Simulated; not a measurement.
**Charge state 0 of V_O-H in SiO2 (P3_121)**

How does the lattice of SiO2 (P3_121) respond to V_O-H at charge 0, and which states lie at the filling edge? The model is a cell of 72 host atoms with 1 O taken out and 1 H put in.

Program: an electronic-structure code. Level of theory: plane-wave PAW DFT, r2SCAN; relaxation and single points of a defect supercell. Results are calculated unless marked as measured.

### Step 1. The structure

The cell holds 72 atoms: 24 Si, 47 O and 1 H. Its edges and angles: a = 9.842 Å, b = 9.842 Å, c = 10.833 Å, α = 90.0°, β = 90.0°, γ = 120.0°. It derives from SiO2 (space group P3_121). Nearest the centre at fractional (0.293, 0.428, 0.559): H72 at 0.09 Å, Si10 at 1.61 Å, Si29 at 1.62 Å, O15 at 2.62 Å, O33 at 2.62 Å, O9 at 2.62 Å, O34 at 2.64 Å, O4 at 2.65 Å.

Screening for the image-charge correction: ε∞ = (2.49, 2.49, 2.52), ε0 = (4.64, 4.64, 4.86), computed on the host (DFPT, PBEsol, on the r2SCAN cell), and a cell off the functional's own equilibrium shifts the ionic part.

The cell's shortest repeat is 9.8 Å.

Spin is on, and the cell's moment is fixed at 1 μB.

### Step 2. Relaxation, r2SCAN

Each atom starts 0.05 Å or so off its site in a random direction. Forces are taken at one point at (¼, ¼, ¼). The electron count is odd, so at least one spin is unpaired; this run locks the moment at 1 μB.

The input, q0_M1.relax/input.yaml:

```yaml
crystal:
  lattice:
    - [9.84220413, 0.0, 0.0]
    - [-4.92110207, 8.52359881, 0.0]
    - [0.0, 0.0, 10.83306953]
  atoms:
    - { symbol: Si, position: [0.26551436, 0.26551436, 0.0] }
    - { symbol: Si, position: [0.0, 0.23448564, 0.33333333] }
    - { symbol: Si, position: [0.23448564, 0.0, 0.16666667] }
    - { symbol: O, position: [0.13451903, 0.2066065, 0.39229212] }
    - { symbol: O, position: [0.2933935, 0.42791253, 0.05895878] }
    - { symbol: O, position: [0.07208747, 0.36548097, 0.22562545] }
    - { symbol: O, position: [0.2066065, 0.13451903, 0.10770788] }
    - { symbol: O, position: [0.36548097, 0.07208747, 0.27437455] }
    - { symbol: O, position: [0.42791253, 0.2933935, 0.44104122] }
    - { symbol: Si, position: [0.26551436, 0.26551436, 0.5] }
    - { symbol: Si, position: [0.0, 0.23448564, 0.83333333] }
    - { symbol: Si, position: [0.23448564, 0.0, 0.66666667] }
    - { symbol: O, position: [0.13451903, 0.2066065, 0.89229212] }
    - { symbol: O, position: [0.07208747, 0.36548097, 0.72562545] }
    - { symbol: O, position: [0.2066065, 0.13451903, 0.60770788] }
    - { symbol: O, position: [0.36548097, 0.07208747, 0.77437455] }
    - { symbol: O, position: [0.42791253, 0.2933935, 0.94104122] }
    - { symbol: Si, position: [0.26551436, 0.76551436, 0.0] }
    - { symbol: Si, position: [0.0, 0.73448564, 0.33333333] }
    - { symbol: Si, position: [0.23448564, 0.5, 0.16666667] }
    - { symbol: O, position: [0.13451903, 0.7066065, 0.39229212] }
    - { symbol: O, position: [0.2933935, 0.92791253, 0.05895878] }
    - { symbol: O, position: [0.07208747, 0.86548097, 0.22562545] }
    - { symbol: O, position: [0.2066065, 0.63451903, 0.10770788] }
    - { symbol: O, position: [0.36548097, 0.57208747, 0.27437455] }
    - { symbol: O, position: [0.42791253, 0.7933935, 0.44104122] }
    - { symbol: Si, position: [0.26551436, 0.76551436, 0.5] }
    - { symbol: Si, position: [0.0, 0.73448564, 0.83333333] }
    - { symbol: Si, position: [0.23448564, 0.5, 0.66666667] }
    - { symbol: O, position: [0.13451903, 0.7066065, 0.89229212] }
    - { symbol: O, position: [0.2933935, 0.92791253, 0.55895878] }
    - { symbol: O, position: [0.07208747, 0.86548097, 0.72562545] }
    - { symbol: O, position: [0.2066065, 0.63451903, 0.60770788] }
    - { symbol: O, position: [0.36548097, 0.57208747, 0.77437455] }
    - { symbol: O, position: [0.42791253, 0.7933935, 0.94104122] }
    - { symbol: Si, position: [0.76551436, 0.26551436, 0.0] }
    - { symbol: Si, position: [0.5, 0.23448564, 0.33333333] }
    - { symbol: Si, position: [0.73448564, 0.0, 0.16666667] }
    - { symbol: O, position: [0.63451903, 0.2066065, 0.39229212] }
    - { symbol: O, position: [0.7933935, 0.42791253, 0.05895878] }
    - { symbol: O, position: [0.57208747, 0.36548097, 0.22562545] }
    - { symbol: O, position: [0.7066065, 0.13451903, 0.10770788] }
    - { symbol: O, position: [0.86548097, 0.07208747, 0.27437455] }
    - { symbol: O, position: [0.92791253, 0.2933935, 0.44104122] }
    - { symbol: Si, position: [0.76551436, 0.26551436, 0.5] }
    - { symbol: Si, position: [0.5, 0.23448564, 0.83333333] }
    - { symbol: Si, position: [0.73448564, 0.0, 0.66666667] }
    - { symbol: O, position: [0.63451903, 0.2066065, 0.89229212] }
    - { symbol: O, position: [0.7933935, 0.42791253, 0.55895878] }
    - { symbol: O, position: [0.57208747, 0.36548097, 0.72562545] }
    - { symbol: O, position: [0.7066065, 0.13451903, 0.60770788] }
    - { symbol: O, position: [0.86548097, 0.07208747, 0.77437455] }
    - { symbol: O, position: [0.92791253, 0.2933935, 0.94104122] }
    - { symbol: Si, position: [0.76551436, 0.76551436, 0.0] }
    - { symbol: Si, position: [0.5, 0.73448564, 0.33333333] }
    - { symbol: Si, position: [0.73448564, 0.5, 0.16666667] }
    - { symbol: O, position: [0.63451903, 0.7066065, 0.39229212] }
    - { symbol: O, position: [0.7933935, 0.92791253, 0.05895878] }
    - { symbol: O, position: [0.57208747, 0.86548097, 0.22562545] }
    - { symbol: O, position: [0.7066065, 0.63451903, 0.10770788] }
    - { symbol: O, position: [0.86548097, 0.57208747, 0.27437455] }
    - { symbol: O, position: [0.92791253, 0.7933935, 0.44104122] }
    - { symbol: Si, position: [0.76551436, 0.76551436, 0.5] }
    - { symbol: Si, position: [0.5, 0.73448564, 0.83333333] }
    - { symbol: Si, position: [0.73448564, 0.5, 0.66666667] }
    - { symbol: O, position: [0.63451903, 0.7066065, 0.89229212] }
    - { symbol: O, position: [0.7933935, 0.92791253, 0.55895878] }
    - { symbol: O, position: [0.57208747, 0.86548097, 0.72562545] }
    - { symbol: O, position: [0.7066065, 0.63451903, 0.60770788] }
    - { symbol: O, position: [0.86548097, 0.57208747, 0.77437455] }
    - { symbol: O, position: [0.92791253, 0.7933935, 0.94104122] }
    - { symbol: H, position: [0.294817, 0.436772, 0.562337] }
  host:
    repeats: [2, 2, 2]
    atoms:
      - { symbol: Si, position: [0.53102872, 0.53102872, 0.0] }
      - { symbol: Si, position: [0.0, 0.46897128, 0.66666667] }
      # ... 7 more atoms of the perfect host
basis:
  ecutwfc: 500
  xc_grid: 2
hamiltonian:
  xc: r2scan
  pseudopotentials: { kind: paw, paw: { folder: soft_1 } }
kpoints:
  mp_grid: { grid: [1, 1, 1], shift: [0.25, 0.25, 0.25] }
magnetization:
  spin_polarized: true
  initial_magnetization: 1
  spin_locking: { lock_magnetization: hard }
scf:
  occupations: { method: fixed }
  max_iter: 80
output:
  forces: true
  charged_corrections:
    epsilon: [2.49, 2.49, 2.52]
    static_epsilon: [4.64, 4.64, 4.86]
    defect_position: [0.293394, 0.427913, 0.558959]
relax:
  f_tol: 0.02
  max_steps: 80
  random_displacement: { amplitude: 0.05, seed: 8142 }
checkpoint:
  write: "../q0_M1.relax.run"
  compress: false
  write_wavefunctions: true
  write_every: 100000
```

Command:

```console
dft run input.yaml --threads 8 --pin off --max-ram 15073MiB --backend cpu --events-out ev --progress --plain --runs-dir out
```

Numbers of over 12 decimals in the logs are rounded to 6 here.

Output:

```text
[... repeated set-up lines and file paths are left out, and long positions are rounded to six places ...]
Warning: This run holds its total moment fixed (magnetization.spin_locking.lock_magnetization: hard) and mixes its density by anderson or broyden (scf.mixing.algorithm, typed or taken by auto). [...]
Engine: dft, aarch64-unknown-linux-gnu
Pseudopotentials: kind: paw
Pseudopotential: Si, paw, valence charge 4, recommended cutoff 500 eV (meta_gga), soft_1/Si.paw
Pseudopotential: O, paw, valence charge 6, recommended cutoff 500 eV (meta_gga), soft_1/O.paw
Pseudopotential: H, paw, valence charge 1, recommended cutoff 500 eV (meta_gga), soft_1/H.paw
Functional definition: r2SCAN
  parameter k0 = 0.174
  parameter k1 = 0.065
  parameter a1 = 4.9479
  exchange = r2scan_x(k0 = k0, k1 = k1, a1 = a1)
  correlation = r2scan_c
Crystal: 72 atoms, lattice volume = 908.797 Å³
Basis set: ecut = 500 eV, 23025 PW (Γ), exchange–correlation on 144×144×160 points (8 copies of the dense FFT grid, shifted against one another)
Bands: 262, of which v1, the nominal top of the filled ones, is band 190 counted from 1 (189 counted from 0)
Symmetry: 1 space group operations
k-points: 1
Non-local potential: Si, projectors of the file, l = 0: 2, l = 1: 2, l = 2: 1
Non-local potential: O, projectors of the file, l = 0: 2, l = 1: 2, l = 2: 1
Non-local potential: H, projectors of the file, l = 0: 2, l = 1: 1
PAW form: soft (Blöchl's): semilocal exchange-correlation on the pseudo side does not see the compensation charge
PAW frozen core: Si, regenerated for the run's functional (the file was generated under x = pbe(κ = 0.804, μ = 0.219515), c = pbe(β = 0.066725))
PAW frozen core: O, regenerated for the run's functional (the file was generated under x = pbe(κ = 0.804, μ = 0.219515), c = pbe(β = 0.066725))
PAW one-centre angular grid: Si, 302 points (default); XC on 160 Gauss nodes
PAW one-centre angular grid: O, 302 points (default); XC on 160 Gauss nodes
PAW one-centre angular grid: H, 302 points (default); XC on 160 Gauss nodes
Initial density: superposition of atomic densities (chi_scale 0.1, normalization cell, long waves kept (reshape's long-wave potential 0.26 eV rms))
Starting moments: Σ|m| = 1 μB on 72 of 72 sites
Initial wavefunctions: pseudopotential atomic-orbital guess
Functional: x = r2scan, c = r2scan; τ floored in thin density (d = 2e-4 eV/Å³)
SCF iter   1: F=—  HF=-42190.658426 eV  |F-HF|=—  |Δ(HF+E_count)|=         —  Δρ=6.53e-2 (↑6.46e-2 ↓6.53e-2)  dr2=1.40e2  dr2_τ=4.05e0  dr2_m=1.58e-1  M=1.000 μB ∫|m|=1.044 μB  β_m=1.20  ethr=3.10e-3  ⟨swp⟩=6.0  Hψ=1728  notcnv=0  defer=138
preconditioner: auto → Resta (q_TF=auto, 2.358 Å⁻¹)  ε∞=2.9  [insulator: Δε(μ)=2.389 eV  Ē_g=15.204 eV  n_scr=212 (ndim 8)  ℏωp=20.8 eV  f_vac=0.003  ε∞_Penn≈2.9]
spin=Collinear: Resta preconditioning applied to the charge; magnetization (m = ρ↑ − ρ↓) channel mixes plain (no charge-response kernel on spin).
SCF iter   2: F=—  HF=-42163.914355 eV  |F-HF|=—  |Δ(HF+E_count)|=    2.67e1  Δρ=3.25e-2 (↑3.25e-2 ↓3.24e-2)  dr2=3.68e1  dr2_τ=4.11e-1  dr2_m=3.78e-3  M=1.000 μB ∫|m|=1.122 μB  β_m=1.20  ethr=3.10e-3  ⟨swp⟩=3.5  Hψ=936  notcnv=0  defer=140  κ⁻¹=1.0e0(r=1)
SCF iter   3: F=—  HF=-42161.043094 eV  |F-HF|=—  |Δ(HF+E_count)|=    2.87e0  Δρ=1.63e-2 (↑1.63e-2 ↓1.63e-2)  dr2=5.11e0  dr2_τ=8.60e-2  dr2_m=2.76e-3  M=1.000 μB ∫|m|=1.132 μB  β_m=1.20  ethr=3.10e-3  ⟨swp⟩=3.0  Hψ=842  notcnv=0  defer=140  κ⁻¹=5.1e-2(r=2)
SCF iter   4: F=—  HF=-42161.588167 eV  |F-HF|=—  |Δ(HF+E_count)|=   5.45e-1  Δρ=1.00e-2 (↑9.96e-3 ↓1.00e-2)  dr2=1.63e0  dr2_τ=3.65e-2  dr2_m=1.02e-3  M=1.000 μB ∫|m|=1.118 μB  β_m=1.20  ethr=1.35e-3  ⟨swp⟩=2.5  Hψ=482  notcnv=0  defer=139  κ⁻¹=8.0e-3(r=3)
SCF iter   5: F=—  HF=-42161.841016 eV  |F-HF|=—  |Δ(HF+E_count)|=   2.53e-1  Δρ=1.32e-3 (↑1.32e-3 ↓1.30e-3)  dr2=4.59e-2  dr2_τ=1.04e-3  dr2_m=9.03e-4  M=1.000 μB ∫|m|=1.115 μB  β_m=1.20  ethr=4.31e-4  ⟨swp⟩=3.5  Hψ=760  notcnv=0  defer=141  κ⁻¹=2.8e-4(r=4)
SCF iter   6: F=—  HF=-42161.859340 eV  |F-HF|=—  |Δ(HF+E_count)|=   1.83e-2  Δρ=9.34e-4 (↑8.99e-4 ↓9.34e-4)  dr2=2.05e-2  dr2_τ=4.79e-4  dr2_m=1.70e-4  M=1.000 μB ∫|m|=1.101 μB  β_m=1.20  ethr=1.21e-5  ⟨swp⟩=3.5  Hψ=758  notcnv=0  defer=141  κ⁻¹=1.0e-4(r=5)
SCF iter   7: F=—  HF=-42161.871807 eV  |F-HF|=—  |Δ(HF+E_count)|=   1.25e-2  Δρ=2.97e-4 (↑2.97e-4 ↓2.97e-4)  dr2=1.73e-3  dr2_τ=4.25e-5  dr2_m=3.71e-5  M=1.000 μB ∫|m|=1.102 μB  β_m=1.20  ethr=5.40e-6  ⟨swp⟩=3.5  Hψ=732  notcnv=0  defer=141  κ⁻¹=1.2e-5(r=6)
SCF iter   8: F=—  HF=-42161.873861 eV  |F-HF|=—  |Δ(HF+E_count)|=   2.05e-3  Δρ=1.42e-4 (↑1.40e-4 ↓1.42e-4)  dr2=4.98e-4  dr2_τ=8.80e-6  dr2_m=2.11e-6  M=1.000 μB ∫|m|=1.100 μB  β_m=1.20  ethr=4.56e-7  ⟨swp⟩=2.5  Hψ=795  notcnv=0  defer=141  κ⁻¹=4.8e-6(r=7)
SCF iter   9: F=—  HF=-42161.874204 eV  |F-HF|=—  |Δ(HF+E_count)|=   3.43e-4  Δρ=6.55e-5 (↑6.55e-5 ↓6.19e-5)  dr2=1.01e-4  dr2_τ=2.00e-6  dr2_m=7.09e-7  M=1.000 μB ∫|m|=1.100 μB  β_m=1.20  ethr=1.31e-7  ⟨swp⟩=2.5  Hψ=680  notcnv=0  defer=141  κ⁻¹=7.0e-7(r=8)
SCF iter  10: F=—  HF=-42161.874280 eV  |F-HF|=—  |Δ(HF+E_count)|=   7.62e-5  Δρ=2.85e-5 (↑2.75e-5 ↓2.85e-5)  dr2=1.74e-5  dr2_τ=4.56e-7  dr2_m=1.75e-7  M=1.000 μB ∫|m|=1.100 μB  β_m=1.20  ethr=2.65e-8  ⟨swp⟩=2.0  Hψ=632  notcnv=0  defer=141  κ⁻¹=6.4e-7(r=8)
SCF iter  11: F=-42161.874303 eV  HF=-42161.874299 eV  |F-HF|=3.29e-6  |Δ(HF+E_count)|=   1.94e-5  Δρ=1.14e-5 (↑1.14e-5 ↓1.14e-5)  dr2=2.72e-6  dr2_τ=7.61e-8  dr2_m=2.74e-8  M=1.000 μB ∫|m|=1.099 μB  ethr=2.64e-9  ⟨swp⟩=4.0  Hψ=1574  notcnv=0
SCF 1 converged in 11 iterations: F = -42161.874303 eV  dr2 = 2.72e-6
  greatest PAW one-centre occupation: 0.875 electrons in one spin orbital (limit 2), on the O atom at site 8 (counted from 0), in its partial waves of l = 0
relax step   1: F+E_penalty+E_count = -42161.87430279 eV  Δ(F+E_penalty+E_count) = +0.000e0 eV  max|allowed force component| = 4.477e0 eV/Å  Δτ_max = 0.0000 Å  (11 SCF iters, dr2 threshold 1.00e-5 eV, accepted)
[... the SCF cycles and remarks between the steps are left out from here to the last step ...]
relax step   2: F+E_penalty+E_count = -42163.85590896 eV  Δ(F+E_penalty+E_count) = -1.982e0 eV  max|allowed force component| = 2.775e0 eV/Å  Δτ_max = 0.1411 Å  (7 SCF iters, dr2 threshold 1.00e-4 eV, accepted)
relax step   3: F+E_penalty+E_count = -42165.16099517 eV  Δ(F+E_penalty+E_count) = -1.305e0 eV  max|allowed force component| = 5.531e-1 eV/Å  Δτ_max = 0.2000 Å  (8 SCF iters, dr2 threshold 1.00e-4 eV, accepted)
relax step   4: F+E_penalty+E_count = -42165.21674082 eV  Δ(F+E_penalty+E_count) = -5.575e-2 eV  max|allowed force component| = 2.144e-1 eV/Å  Δτ_max = 0.1391 Å  (7 SCF iters, dr2 threshold 1.91e-5 eV, accepted)
relax step   5: F+E_penalty+E_count = -42165.23250297 eV  Δ(F+E_penalty+E_count) = -1.576e-2 eV  max|allowed force component| = 9.353e-2 eV/Å  Δτ_max = 0.1331 Å  (8 SCF iters, dr2 threshold 2.87e-6 eV, accepted)
relax step   6: F+E_penalty+E_count = -42165.23796320 eV  Δ(F+E_penalty+E_count) = -5.460e-3 eV  max|allowed force component| = 7.312e-2 eV/Å  Δτ_max = 0.0655 Å  (8 SCF iters, dr2 threshold 1.31e-6 eV, accepted)
relax step   7: F+E_penalty+E_count = -42165.23858595 eV  Δ(F+E_penalty+E_count) = -6.227e-4 eV  max|allowed force component| = 4.936e-2 eV/Å  Δτ_max = 0.0202 Å  (7 SCF iters, dr2 threshold 1.02e-6 eV, accepted)
relax step   8: F+E_penalty+E_count = -42165.23898499 eV  Δ(F+E_penalty+E_count) = -3.990e-4 eV  max|allowed force component| = 9.974e-3 eV/Å  Δτ_max = 0.0095 Å  (6 SCF iters, dr2 threshold 1.11e-6 eV, accepted)
iter 1 solved again at ethr=6.13e-11 eV; its pass at ethr=3.10e-3 eV (dr2=2.32e-7 eV) is discarded
SCF iter   1: F=—  HF=-42165.238985 eV  |F-HF|=—  |Δ(HF+E_count)|=         —  Δρ=3.46e-6 (↑3.32e-6 ↓3.46e-6)  dr2=2.32e-7  dr2_τ=4.87e-9  dr2_m=6.50e-9  M=1.000 μB ∫|m|=1.090 μB  β_m=1.20  ethr=6.13e-11  ⟨swp⟩=1.0  Hψ=1194  notcnv=0  defer=135
SCF iter   2: F=—  HF=-42165.238985 eV  |F-HF|=—  |Δ(HF+E_count)|=   1.10e-7  Δρ=2.36e-6 (↑2.36e-6 ↓2.32e-6)  dr2=1.26e-7  dr2_τ=2.21e-9  dr2_m=3.31e-10  M=1.000 μB ∫|m|=1.090 μB  β_m=1.20  ethr=6.12e-11  ⟨swp⟩=2.0  Hψ=646  notcnv=0  defer=135  κ⁻¹=1.0e0(r=1)
SCF iter   3: F=-42165.238985 eV  HF=-42165.238985 eV  |F-HF|=3.30e-8  |Δ(HF+E_count)|=   1.10e-7  Δρ=1.00e-6 (↑9.72e-7 ↓1.00e-6)  dr2=2.88e-8  dr2_τ=4.50e-10  dr2_m=4.44e-10  M=1.000 μB ∫|m|=1.090 μB  ethr=2.64e-11  ⟨swp⟩=4.5  Hψ=1488  notcnv=0
SCF 9 converged in 3 iterations: F = -42165.238985 eV  dr2 = 2.88e-8
relax step   9: F+E_penalty+E_count = -42165.23898505 eV  Δ(F+E_penalty+E_count) = -5.265e-8 eV  max|allowed force component| = 9.992e-3 eV/Å  Δτ_max = 0.0000 Å  (3 SCF iters, accepted)
NSCF: frozen V_eff on 1 k-points
the band table was solved once a step of the walk had ended and its energy, with any forces and stress, was formed, with the checks that follow a solve (2893 applications of the Hamiltonian). They found nothing against the state; [...]
iter 1 solved again at ethr=7.60e-12 eV; its pass at ethr=3.10e-3 eV (dr2=2.88e-8 eV) is discarded
SCF iter   1: F=—  HF=-42165.238985 eV  |F-HF|=—  |Δ(HF+E_count)|=         —  Δρ=1.00e-6 (↑9.72e-7 ↓1.00e-6)  dr2=2.88e-8  dr2_τ=4.50e-10  dr2_m=4.43e-10  M=1.000 μB ∫|m|=1.090 μB  β_m=1.20  ethr=7.60e-12  ⟨swp⟩=1.0  Hψ=1460  notcnv=0
SCF iter   2: F=-42165.238985 eV  HF=-42165.238985 eV  |F-HF|=2.00e-8  |Δ(HF+E_count)|=   1.60e-8  Δρ=7.34e-7 (↑7.22e-7 ↓7.34e-7)  dr2=1.72e-8  dr2_τ=2.19e-10  dr2_m=2.35e-11  M=1.000 μB ∫|m|=1.090 μB  ethr=7.59e-12  ⟨swp⟩=3.5  Hψ=1089  notcnv=0
SCF 10 converged in 2 iterations: F = -42165.238985 eV  dr2 = 1.72e-8
NSCF: frozen V_eff on 1 k-points
the band table was solved once a step of the walk had ended and its energy, with any forces and stress, was formed, with the checks that follow a solve (1838 applications of the Hamiltonian). They found nothing against the state; [...]
SCF converged after 2 iterations
Stability not checked: this state was not tested for a lower state beside it, because the mixer in use, unlike msr1, does not test its closes by its own steps (another_mixer; see scf.mixing.algorithm and scf.lower_state_search)
Magnetization: 1.0000 μB (190.0000 up, 189.0000 down)
Absolute magnetization: 1.0937 μB (∫|ρ↑−ρ↓|, with the PAW one-centre terms)
Spin contamination: 0.0047 ħ² per cell (⟨S²⟩ above its minimum at these occupations)
Per-site moments (μB) at R_I (Å): [(4.106442710865703e-6, 0.665703), (0.000101936, 0.664703), (5.700142686579961e-5, 0.663636), [... 69 left out ...]
Free energy (F): -42165.238985 eV
Harris-Foulkes:  -42165.238985 eV  (|F-HF|=2.00e-8)
Internal energy: -42165.238985 eV  (E = F + TS)
E sigma→0 (E₀):  -42165.238985 eV
Fermi energy:    5.683175 (↑ 5.683175, ↓ 1.912590) eV
--- Per-component energies (eV) ---
  E_band       = -1924.924507
  E_kinetic    = 9240.506750
  E_local      = -23360.825097  (includes V_loc(G=0)·N_el)
  E_nonlocal   = 2940.962092
  E_hartree    = 8614.323490
  E_xc         = -4659.258396
  E_vxc        = -6132.713986  (∫ρ·V_xc dr)
  E_paw        = -20238.987096  (= ΣΔE_a)
  E_vpaw       = -2224.483324  (= ΣTr[D̂ρ^β])
  E_aug_tail   = 0.013222  (compensation charges beyond the density's cutoff)
  E_vtau       = 382.968541  (kinetic-family band-sum trace: ∫τ·v_τ [+ j·A + Jᵃ·Aᵃ] dr)
  E_ewald      = -14698.638323
  E_core_change = -3.335627  (= ΣΔE_core)
  E_smearing   = -0.000000  (= −TS)
  E_closure    = -0.000000  (closes the sum)
  Σ components = -42165.238985   (vs F -42165.238985, Δ=0.00e0)
--- Forces (eV/Å), atoms counted from 1 ---
  atom   1  Si     0.00131164    -0.00057819    -0.00252896
  atom   2  Si    -0.00136577    -0.00217823    -0.00091711
  [... 1 atom left out ...]
  atom   4  O     -0.00011180     0.00209898    -0.00010750
  [... 4 atoms left out ...]
  atom   9  O      0.00428883    -0.00487115    -0.00618213
  atom  10  Si     0.00580605     0.00740743     0.00455553
  [... 3 atoms left out ...]
  atom  14  O      0.00138968     0.00014453    -0.00068717
  atom  15  O     -0.00503414     0.00408626    -0.00104493
  [... 9 atoms left out ...]
  atom  25  O      0.00000230    -0.00279516     0.00088132
  [... 3 atoms left out ...]
  atom  29  Si    -0.00786408     0.00378083     0.01000537
  [... 3 atoms left out ...]
  atom  33  O      0.00303988    -0.00070983    -0.00282648
  atom  34  O     -0.00074231    -0.00270654    -0.00295073
  [... 37 atoms left out ...]
  atom  72  H     -0.00394534    -0.00125169    -0.00906968
  max |Σ_I F_I| component: 1.42e-3 eV/Å
--- Band table (eV) ---
  k-point 0 ↑: bands = ["-18.2411", "-18.0999", "-18.0747", "-18.0133", [... 254 left out ...] "14.8088", "14.8614", "14.8909", "14.9627"]
  k-point 0 ↓: bands = ["-18.2376", "-18.0962", "-18.0722", "-18.0082", [... 254 left out ...] "14.8456", "14.8871", "14.9213", "14.9999"]
--- Relaxed structure (9 steps of the walk, 9 accepted, 0 SCFs on fresh bases) ---
  F+E_penalty+E_count = -42165.23898505 eV   max|allowed force component| = 9.992e-3 eV/Å
  atoms:
    - { symbol: Si, position: [0.270523, 0.271011, -0.000123] }
    - { symbol: Si, position: [0.004207, 0.229758, 0.331477] }
    [... 1 atom left out ...]
    - { symbol: O, position: [0.138779, 0.195205, 0.381722] }
    [... 4 atoms left out ...]
    - { symbol: O, position: [0.432695, 0.266786, 0.441943] }
    - { symbol: Si, position: [0.274162, 0.262390, 0.489620] }
    [... 3 atoms left out ...]
    - { symbol: O, position: [0.064160, 0.373875, 0.733667] }
    - { symbol: O, position: [0.206203, 0.142078, 0.607825] }
    [... 9 atoms left out ...]
    - { symbol: O, position: [0.359848, 0.572925, 0.277458] }
    [... 3 atoms left out ...]
    - { symbol: Si, position: [0.224762, 0.514836, 0.676890] }
    [... 3 atoms left out ...]
    - { symbol: O, position: [0.196038, 0.649972, 0.618437] }
    - { symbol: O, position: [0.357971, 0.580132, 0.783432] }
    [... 37 atoms left out ...]
    - { symbol: H, position: [0.279112, 0.449735, 0.575254] }
```

The job ended after 2.5 min (8 threads of Arm Neoverse V2, shared host; peak memory 3.6 GiB).

(Continued in part 2 of 2.)

[Logs are printed without paths, hosts, clocks, repeated set-up lines and the standing remarks that a program may print on its own settings, such as how far it seeks lower states.]

[Hosts, paths, dates, database ids (printed as entryN), source tags and the programs' standing remarks are cut or masked in the printed files.]

[A defect's name tells the site on which it was built; relaxed atoms can leave that site.]

[For some hosts the program warned that the k-mesh of the response run may be too coarse for force constants and the static dielectric constant; such warnings are not shown here.]
